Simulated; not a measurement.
**Charge state +1 of H_i (antibonding, by C) in SiC (P6_3mc)**

Wanted: the geometry of H_i (antibonding, by C) at charge +1 in SiC (P6_3mc), and the states that it brings. We take a cell of 108 host atoms with 1 H put in.

Calculated with an electronic-structure code; plane-wave PAW DFT, r2SCAN; relaxation and single points of a defect supercell at fixed charge in a uniform background.

**1. The structure**

The cell holds 109 atoms: 54 Si, 54 C and 1 H. Its edges and angles: a = 9.097 Å, b = 9.097 Å, c = 14.881 Å, α = 90.0°, β = 90.0°, γ = 120.0°. It derives from SiC (space group P6_3mc). Nearest the centre at fractional (0.491, 0.509, 0.566): H109 at 0.00 Å, C59 at 1.08 Å, Si51 at 1.81 Å, Si101 at 1.81 Å, Si53 at 1.81 Å, C57 at 2.24 Å, C71 at 2.24 Å, C23 at 2.24 Å. The cell carries charge +1.

Screening for the image-charge correction: ε∞ = (7.09, 7.09, 7.35), ε0 = (10.43, 10.43, 10.95), computed on the host (DFPT, PBEsol, on the r2SCAN cell), and a cell off the functional's own equilibrium shifts the ionic part.

The relaxed host is scaled by −1.5 % along all axes; the dielectric constants are those of the unstrained host.

The cell's shortest repeat is 9.1 Å.

**2. Relaxation, r2SCAN**

Each atom starts 0.05 Å or so off its site in a random direction: a symmetric start keeps its symmetry, and would miss off-centre moves and Jahn–Teller distortions. Forces are taken at one point at (¼, ¼, ¼). The cell holds 1 electron fewer than the neutral one, with a uniform background that keeps it neutral on the whole.

File qp1.relax/input.yaml:

```yaml
crystal:
  lattice:
    - [9.097455, 0.0, 0.0]
    - [-4.5487275, 7.87862714, 0.0]
    - [0.0, 0.0, 14.88124644]
  atoms:
    - { symbol: Si, position: [0.11111111, 0.22222222, 0.8329854] }
    - { symbol: Si, position: [0.22222222, 0.11111111, 0.3329854] }
    - { symbol: Si, position: [0.22222222, 0.11111111, 0.66650102] }
[... 1 atom line left out ...]
    - { symbol: Si, position: [0.0, 0.0, 0.49972248] }
[... 3 atom lines left out ...]
    - { symbol: C, position: [0.11111111, 0.22222222, 0.70799668] }
[... 1 atom line left out ...]
    - { symbol: C, position: [0.22222222, 0.11111111, 0.54152848] }
[... 2 atom lines left out ...]
    - { symbol: Si, position: [0.22222222, 0.44444444, 0.3329854] }
    - { symbol: Si, position: [0.22222222, 0.44444444, 0.66650102] }
[... 1 atom line left out ...]
    - { symbol: Si, position: [0.0, 0.33333333, 0.49972248] }
[... 3 atom lines left out ...]
    - { symbol: C, position: [0.11111111, 0.55555556, 0.70799668] }
[... 1 atom line left out ...]
    - { symbol: C, position: [0.22222222, 0.44444444, 0.54152848] }
[... 3 atom lines left out ...]
    - { symbol: Si, position: [0.22222222, 0.77777778, 0.66650102] }
[... 1 atom line left out ...]
    - { symbol: Si, position: [0.0, 0.66666667, 0.49972248] }
[... 5 atom lines left out ...]
    - { symbol: C, position: [0.22222222, 0.77777778, 0.54152848] }
[... 1 atom line left out ...]
    - { symbol: Si, position: [0.44444444, 0.22222222, 0.8329854] }
[... 1 atom line left out ...]
    - { symbol: Si, position: [0.55555556, 0.11111111, 0.66650102] }
[... 1 atom line left out ...]
    - { symbol: Si, position: [0.33333333, 0.0, 0.49972248] }
[... 3 atom lines left out ...]
    - { symbol: C, position: [0.44444444, 0.22222222, 0.70799668] }
[... 1 atom line left out ...]
    - { symbol: C, position: [0.55555556, 0.11111111, 0.54152848] }
[... 1 atom line left out ...]
    - { symbol: Si, position: [0.44444444, 0.55555556, 0.8329854] }
    - { symbol: Si, position: [0.55555556, 0.44444444, 0.3329854] }
    - { symbol: Si, position: [0.55555556, 0.44444444, 0.66650102] }
[... 1 atom line left out ...]
    - { symbol: Si, position: [0.33333333, 0.33333333, 0.49972248] }
[... 2 atom lines left out ...]
    - { symbol: C, position: [0.33333333, 0.33333333, 0.37436694] }
    - { symbol: C, position: [0.44444444, 0.55555556, 0.70799668] }
[... 1 atom line left out ...]
    - { symbol: C, position: [0.55555556, 0.44444444, 0.54152848] }
[... 2 atom lines left out ...]
    - { symbol: Si, position: [0.55555556, 0.77777778, 0.3329854] }
    - { symbol: Si, position: [0.55555556, 0.77777778, 0.66650102] }
[... 1 atom line left out ...]
    - { symbol: Si, position: [0.33333333, 0.66666667, 0.49972248] }
[... 2 atom lines left out ...]
    - { symbol: C, position: [0.33333333, 0.66666667, 0.37436694] }
    - { symbol: C, position: [0.44444444, 0.88888889, 0.70799668] }
[... 1 atom line left out ...]
    - { symbol: C, position: [0.55555556, 0.77777778, 0.54152848] }
[... 5 atom lines left out ...]
    - { symbol: Si, position: [0.66666667, 0.0, 0.49972248] }
[... 7 atom lines left out ...]
    - { symbol: Si, position: [0.77777778, 0.55555556, 0.8329854] }
[... 1 atom line left out ...]
    - { symbol: Si, position: [0.88888889, 0.44444444, 0.66650102] }
[... 1 atom line left out ...]
    - { symbol: Si, position: [0.66666667, 0.33333333, 0.49972248] }
[... 2 atom lines left out ...]
    - { symbol: C, position: [0.66666667, 0.33333333, 0.37436694] }
    - { symbol: C, position: [0.77777778, 0.55555556, 0.70799668] }
[... 1 atom line left out ...]
    - { symbol: C, position: [0.88888889, 0.44444444, 0.54152848] }
[... 2 atom lines left out ...]
    - { symbol: Si, position: [0.88888889, 0.77777778, 0.3329854] }
    - { symbol: Si, position: [0.88888889, 0.77777778, 0.66650102] }
[... 1 atom line left out ...]
    - { symbol: Si, position: [0.66666667, 0.66666667, 0.49972248] }
[... 2 atom lines left out ...]
    - { symbol: C, position: [0.66666667, 0.66666667, 0.37436694] }
    - { symbol: C, position: [0.77777778, 0.88888889, 0.70799668] }
[... 1 atom line left out ...]
    - { symbol: C, position: [0.88888889, 0.77777778, 0.54152848] }
[... 1 atom line left out ...]
    - { symbol: H, position: [0.490717, 0.509283, 0.565909] }
  host:
    repeats: [3, 3, 1]
    atoms:
      - { symbol: Si, position: [0.33333333, 0.66666667, 0.8329854] }
      - { symbol: Si, position: [0.66666667, 0.33333333, 0.3329854] }
      # ... 10 more atoms of the perfect host
total_charge: 1
basis:
  ecutwfc: 500
  xc_grid: 2
hamiltonian:
  xc: r2scan
  pseudopotentials: { kind: paw, paw: { folder: soft_1 } }
kpoints:
  mp_grid: { grid: [1, 1, 1], shift: [0.25, 0.25, 0.25] }
scf:
  occupations: { method: fixed }
  max_iter: 60
output:
  forces: true
  charged_corrections:
    epsilon: [7.09, 7.09, 7.35]
    static_epsilon: [10.43, 10.43, 10.95]
    defect_position: [0.490717, 0.509283, 0.565909]
relax:
  f_tol: 0.02
  max_steps: 80
  random_displacement: { amplitude: 0.05, seed: 5325 }
checkpoint:
  write: "../qp1.relax.run"
  compress: false
  write_wavefunctions: true
  write_every: 100000
```

Command:

```console
$ dft run input.yaml --threads 4 --pin off --max-ram 15073MiB --backend cpu --events-out ev --progress --plain --runs-dir out
```

Numbers of over 12 decimals in the logs are rounded to 6 here.

Output:

```text
[... repeated set-up lines and file paths are left out, and long positions are rounded to six places ...]
Engine: dft, aarch64-unknown-linux-gnu
Pseudopotentials: kind: paw
Pseudopotential: Si, paw, valence charge 4, recommended cutoff 500 eV (meta_gga), soft_1/Si.paw
Pseudopotential: C, paw, valence charge 4, recommended cutoff 500 eV (meta_gga), soft_1/C.paw
Pseudopotential: H, paw, valence charge 1, recommended cutoff 500 eV (meta_gga), soft_1/H.paw
Functional definition: r2SCAN
  parameter k0 = 0.174
  parameter k1 = 0.065
  parameter a1 = 4.9479
  exchange = r2scan_x(k0 = k0, k1 = k1, a1 = a1)
  correlation = r2scan_c
Crystal: 109 atoms, lattice volume = 1066.620 Å³
Basis set: ecut = 500 eV, 27187 PW (Γ), exchange–correlation on 144×144×240 points (8 copies of the dense FFT grid, shifted against one another)
Bands: 325, of which v1, the nominal top of the filled ones, is band 216 counted from 1 (215 counted from 0)
Symmetry: 1 space group operations
k-points: 1
Non-local potential: Si, projectors of the file, l = 0: 2, l = 1: 2, l = 2: 1
Non-local potential: C, projectors of the file, l = 0: 2, l = 1: 2, l = 2: 1
Non-local potential: H, projectors of the file, l = 0: 2, l = 1: 1
PAW form: soft (Blöchl's): semilocal exchange-correlation on the pseudo side does not see the compensation charge
PAW frozen core: Si, regenerated for the run's functional (the file was generated under x = pbe(κ = 0.804, μ = 0.219515), c = pbe(β = 0.066725))
PAW frozen core: C, regenerated for the run's functional (the file was generated under x = pbe(κ = 0.804, μ = 0.219515), c = pbe(β = 0.066725))
PAW one-centre angular grid: Si, 302 points (default); XC on 160 Gauss nodes
PAW one-centre angular grid: C, 302 points (default); XC on 219 of its mesh's 2255 points in the sphere
PAW one-centre angular grid: H, 302 points (default); XC on 160 Gauss nodes
Initial density: superposition of atomic densities (chi_scale 0.1, normalization cell, long waves kept (reshape's long-wave potential 0.02 eV rms))
Initial wavefunctions: pseudopotential atomic-orbital guess
Functional: x = r2scan, c = r2scan; τ floored in thin density (d = 2e-4 eV/Å³)
SCF iter   1: F=—  HF=-48220.138240 eV  |F-HF|=—  |Δ(HF+E_count)|=         —  Δρ=1.43e-1  dr2=2.63e2  dr2_τ=3.09e1  ethr=3.10e-3  ⟨swp⟩=5.0  Hψ=1113  notcnv=0  defer=105
preconditioner: auto → Resta (q_TF=auto, 2.347 Å⁻¹)  ε∞=3.8  [insulator: Δε(μ)=4.379 eV  Ē_g=14.147 eV  n_scr=244 (ndim 8)  ℏωp=23.6 eV  f_vac=0.000  ε∞_Penn≈3.8]
SCF iter   2: F=—  HF=-48153.155328 eV  |F-HF|=—  |Δ(HF+E_count)|=    6.70e1  Δρ=5.22e-2  dr2=2.77e1  dr2_τ=2.97e0  ethr=3.10e-3  ⟨swp⟩=3.0  Hψ=720  notcnv=0  defer=105
SCF iter   3: F=—  HF=-48154.288345 eV  |F-HF|=—  |Δ(HF+E_count)|=    1.13e0  Δρ=1.92e-2  dr2=2.56e0  dr2_τ=9.21e-2  ethr=3.10e-3  ⟨swp⟩=2.0  Hψ=441  notcnv=0  defer=105
SCF iter   4: F=—  HF=-48154.792740 eV  |F-HF|=—  |Δ(HF+E_count)|=   5.04e-1  Δρ=1.85e-3  dr2=2.62e-2  dr2_τ=3.53e-3  ethr=5.93e-4  ⟨swp⟩=3.0  Hψ=439  notcnv=0  defer=107
SCF iter   5: F=—  HF=-48154.794357 eV  |F-HF|=—  |Δ(HF+E_count)|=   1.62e-3  Δρ=4.21e-4  dr2=2.10e-3  dr2_τ=1.84e-4  ethr=6.07e-6  ⟨swp⟩=3.0  Hψ=439  notcnv=0  defer=107
SCF iter   6: F=—  HF=-48154.794462 eV  |F-HF|=—  |Δ(HF+E_count)|=   1.05e-4  Δρ=1.14e-4  dr2=1.74e-4  dr2_τ=1.67e-5  ethr=4.87e-7  ⟨swp⟩=2.0  Hψ=452  notcnv=0  defer=107
SCF iter   7: F=-48154.794469 eV  HF=-48154.794469 eV  |F-HF|=4.87e-7  |Δ(HF+E_count)|=   6.54e-6  Δρ=2.65e-5  dr2=6.12e-6  dr2_τ=4.24e-7  ethr=2.31e-9  ⟨swp⟩=4.0  Hψ=1203  notcnv=0
SCF 1 converged in 7 iterations: F = -48154.794469 eV  dr2 = 6.12e-6
  greatest PAW one-centre occupation: 0.684 electrons in one spin orbital (limit 2), on the C atom at site 58 (counted from 0), in its partial waves of l = 0
relax step   1: F+E_penalty+E_count = -48154.79446932 eV  Δ(F+E_penalty+E_count) = +0.000e0 eV  max|allowed force component| = 4.507e0 eV/Å  Δτ_max = 0.0000 Å  (7 SCF iters, dr2 threshold 1.00e-5 eV, accepted)
[... the SCF cycles and remarks between the steps are left out from here to the last step ...]
relax step   2: F+E_penalty+E_count = -48158.43415369 eV  Δ(F+E_penalty+E_count) = -3.640e0 eV  max|allowed force component| = 1.777e0 eV/Å  Δτ_max = 0.0867 Å  (6 SCF iters, dr2 threshold 1.00e-4 eV, accepted)
relax step   3: F+E_penalty+E_count = -48159.55828544 eV  Δ(F+E_penalty+E_count) = -1.124e0 eV  max|allowed force component| = 2.070e-1 eV/Å  Δτ_max = 0.0652 Å  (5 SCF iters, dr2 threshold 1.00e-4 eV, accepted)
relax step   4: F+E_penalty+E_count = -48159.56312035 eV  Δ(F+E_penalty+E_count) = -4.835e-3 eV  max|allowed force component| = 8.008e-2 eV/Å  Δτ_max = 0.0048 Å  (4 SCF iters, dr2 threshold 2.68e-6 eV, accepted)
relax step   5: F+E_penalty+E_count = -48159.56346269 eV  Δ(F+E_penalty+E_count) = -3.423e-4 eV  max|allowed force component| = 1.046e-2 eV/Å  Δτ_max = 0.0032 Å  (4 SCF iters, dr2 threshold 4.01e-7 eV, accepted)
iter 1 solved again at ethr=1.45e-11 eV; its pass at ethr=3.10e-3 eV (dr2=6.25e-8 eV) is discarded
SCF iter   1: F=—  HF=-48159.563463 eV  |F-HF|=—  |Δ(HF+E_count)|=         —  Δρ=2.76e-6  dr2=6.25e-8  dr2_τ=3.53e-9  ethr=1.45e-11  ⟨swp⟩=1.0  Hψ=732  notcnv=0  defer=104
SCF iter   2: F=-48159.563463 eV  HF=-48159.563463 eV  |F-HF|=8.55e-9  |Δ(HF+E_count)|=   1.31e-8  Δρ=1.62e-6  dr2=1.99e-8  dr2_τ=4.87e-10  ethr=1.45e-11  ⟨swp⟩=3.0  Hψ=761  notcnv=0
SCF 6 converged in 2 iterations: F = -48159.563463 eV  dr2 = 1.99e-8
relax step   6: F+E_penalty+E_count = -48159.56346270 eV  Δ(F+E_penalty+E_count) = -9.190e-9 eV  max|allowed force component| = 1.048e-2 eV/Å  Δτ_max = 0.0000 Å  (2 SCF iters, accepted)
NSCF: frozen V_eff on 1 k-points
the band table was solved once a step of the walk had ended and its energy, with any forces and stress, was formed, with the checks that follow a solve (1755 applications of the Hamiltonian). They found nothing against the state; [...]
iter 1 solved again at ethr=4.61e-12 eV; its pass at ethr=3.10e-3 eV (dr2=1.99e-8 eV) is discarded
SCF iter   1: F=—  HF=-48159.563463 eV  |F-HF|=—  |Δ(HF+E_count)|=         —  Δρ=1.62e-6  dr2=1.99e-8  dr2_τ=4.87e-10  ethr=4.61e-12  ⟨swp⟩=1.0  Hψ=903  notcnv=0
SCF iter   2: F=-48159.563463 eV  HF=-48159.563463 eV  |F-HF|=3.81e-9  |Δ(HF+E_count)|=   6.36e-9  Δρ=9.92e-7  dr2=7.52e-9  dr2_τ=1.56e-10  ethr=4.61e-12  ⟨swp⟩=3.0  Hψ=672  notcnv=0
SCF 7 converged in 2 iterations: F = -48159.563463 eV  dr2 = 7.52e-9
NSCF: frozen V_eff on 1 k-points
the band table was solved once a step of the walk had ended and its energy, with any forces and stress, was formed, with the checks that follow a solve (1055 applications of the Hamiltonian). They found nothing against the state; [...]
SCF converged after 2 iterations
Free energy (F): -48159.563463 eV
Harris-Foulkes:  -48159.563463 eV  (|F-HF|=3.81e-9)
Internal energy: -48159.563463 eV  (E = F + TS)
E sigma→0 (E₀):  -48159.563463 eV
Fermi energy:    9.731971 eV
--- Per-component energies (eV) ---
  E_band       = 1561.445377
  E_kinetic    = 7348.464363
  E_local      = -4984.763295  (includes V_loc(G=0)·N_el)
  E_nonlocal   = 2404.134228
  E_hartree    = 1719.400215
  E_xc         = -5525.142332
  E_vxc        = -6426.913406  (∫ρ·V_xc dr)
  E_paw        = -33485.327143  (= ΣΔE_a)
  E_vpaw       = -516.517394  (= ΣTr[D̂ρ^β])
  E_aug_tail   = 0.000681  (compensation charges beyond the density's cutoff)
  E_vtau       = 298.239813  (kinetic-family band-sum trace: ∫τ·v_τ [+ j·A + Jᵃ·Aᵃ] dr)
  E_ewald      = -15630.865001
  E_core_change = -5.465177  (= ΣΔE_core)
  E_smearing   = -0.000000  (= −TS)
  E_closure    = 0.000000  (closes the sum)
  E_deformation_potential = 18.949023  (in the stress; not in F)
  Σ components = -48159.563463   (vs F -48159.563463, Δ=0.00e0)
--- Forces (eV/Å), atoms counted from 1 ---
  atom   1  Si    -0.00054592    -0.00063559    -0.00121386
  atom   2  Si    -0.00014889    -0.00225282     0.00042849
  [... 12 atoms left out ...]
  atom  15  Si    -0.00008261     0.00165890    -0.00220804
  [... 7 atoms left out ...]
  atom  23  C      0.00076719     0.00114536     0.00076681
  [... 27 atoms left out ...]
  atom  51  Si     0.00015211     0.00186658     0.00106085
  [... 1 atom left out ...]
  atom  53  Si    -0.00226539    -0.00064866    -0.00208580
  [... 3 atoms left out ...]
  atom  57  C      0.00185148    -0.00074637    -0.00000638
  [... 1 atom left out ...]
  atom  59  C     -0.00465940     0.00622863    -0.00028132
  [... 3 atoms left out ...]
  atom  63  Si    -0.00042044    -0.00217407    -0.00287219
  [... 7 atoms left out ...]
  atom  71  C      0.00078810    -0.00033033    -0.00022176
  [... 29 atoms left out ...]
  atom 101  Si     0.00042363     0.00276959    -0.00012022
  [... 7 atoms left out ...]
  atom 109  H      0.00879230    -0.01047255    -0.00248230
  max |Σ_I F_I| component: 6.36e-2 eV/Å
--- Charged-cell corrections in eV (Makov–Payne, q = +1.000 e, ε = [10.430, 10.430, 10.950]) ---
  F (periodic)     = -48159.563463  (uncorrected; the corrections below are reported, never added to it)
  E_corr1          = +0.169059  (monopole, q²α_M/2ε̄L, of the cell on which ε is isotropic)
  F Makov-Payne    = -48159.394404  (F + E_corr1; no measured alignment; for a localised charge, not one spread in a band: unchecked)
  no potential alignment in this run, which stands beside a crystal: run the host's input off dft write-host-input, and read the two finished runs by dft place-levels (neither reads a slab, a wire or a sheet, whose cell leaves a vacuum)
--- Band table (eV) ---
  k-point 0: bands = ["-6.5865", "-6.0236", "-5.8457", "-5.6837", [... 317 left out ...] "19.0540", "19.0939", "19.1054", "19.1457"]
--- Relaxed structure (6 steps of the walk, 6 accepted, 0 SCFs on fresh bases) ---
  F+E_penalty+E_count = -48159.56346270 eV   max|allowed force component| = 1.048e-2 eV/Å
  atoms:
    - { symbol: Si, position: [0.112295, 0.221840, 0.833705] }
    - { symbol: Si, position: [0.221418, 0.110785, 0.331818] }
    [... 12 atoms left out ...]
    - { symbol: Si, position: [0.222267, 0.443399, 0.667300] }
    [... 7 atoms left out ...]
    - { symbol: C, position: [0.222326, 0.444376, 0.541479] }
    [... 27 atoms left out ...]
    - { symbol: Si, position: [0.559306, 0.441788, 0.673584] }
    [... 1 atom left out ...]
    - { symbol: Si, position: [0.322266, 0.324723, 0.496101] }
    [... 3 atoms left out ...]
    - { symbol: C, position: [0.446438, 0.554741, 0.708245] }
    [... 1 atom left out ...]
    - { symbol: C, position: [0.552688, 0.448428, 0.543033] }
    [... 3 atoms left out ...]
    - { symbol: Si, position: [0.557796, 0.778946, 0.667316] }
    [... 7 atoms left out ...]
    - { symbol: C, position: [0.556923, 0.778966, 0.541480] }
    [... 29 atoms left out ...]
    - { symbol: Si, position: [0.676600, 0.679052, 0.496040] }
    [... 7 atoms left out ...]
    - { symbol: H, position: [0.487200, 0.515339, 0.567614] }
```

Run time: 2.5 min. Hardware: 4 threads of Arm Neoverse V2, shared host; peak memory 2.7 GiB; 9.7 min of CPU time.

Relaxation path:

```tsv
step	energy less that of the first step (eV)	largest force component (eV/Å)
1	0.0000	4.5066
2	-3.6397	1.7769
3	-4.7638	0.2070
4	-4.7687	0.0801
5	-4.7690	0.0105
6	-4.7690	0.0105
```

The atoms that moved most (Å, from the sites as typed, ahead of the random displacement, the mean shift of all atoms taken out):

```tsv
atom	dx	dy	dz	length
Si101	0.031	0.093	-0.058	0.114
Si51	0.043	-0.025	0.102	0.113
Si53	-0.065	-0.072	-0.057	0.113
H109	-0.063	0.043	0.022	0.079
C59	-0.048	0.027	0.019	0.058
C92	-0.026	0.015	0.014	0.033
C45	0.011	-0.023	0.015	0.030
C93	0.025	0.002	0.015	0.029
```

The largest force component ends at 0.0105 eV/Å, within the tolerance of 0.02 eV/Å. The energy fell by 4.77 eV, counted from the randomly displaced start.

Neighbours of H109 at the end:

```tsv
atom	distance (Å)
C59	1.105
Si101	1.938
Si53	1.947
Si51	1.950
C57	2.186
C71	2.187
C23	2.195
Si63	2.612
Si15	2.619
Si65	2.620
```

(Part 1 of 2 ends here.)

[Logs are printed without paths, hosts, clocks, repeated set-up lines and the standing remarks that a program may print on its own settings, such as how far it seeks lower states.]

[Hosts, paths, dates, database ids (printed as entryN), source tags and the programs' standing remarks are cut or masked in the printed files.]

[A defect's name tells the site on which it was built; relaxed atoms can leave that site.]

[For some hosts the program warned that the k-mesh of the response run may be too coarse for force constants and the static dielectric constant; such warnings are not shown here.]
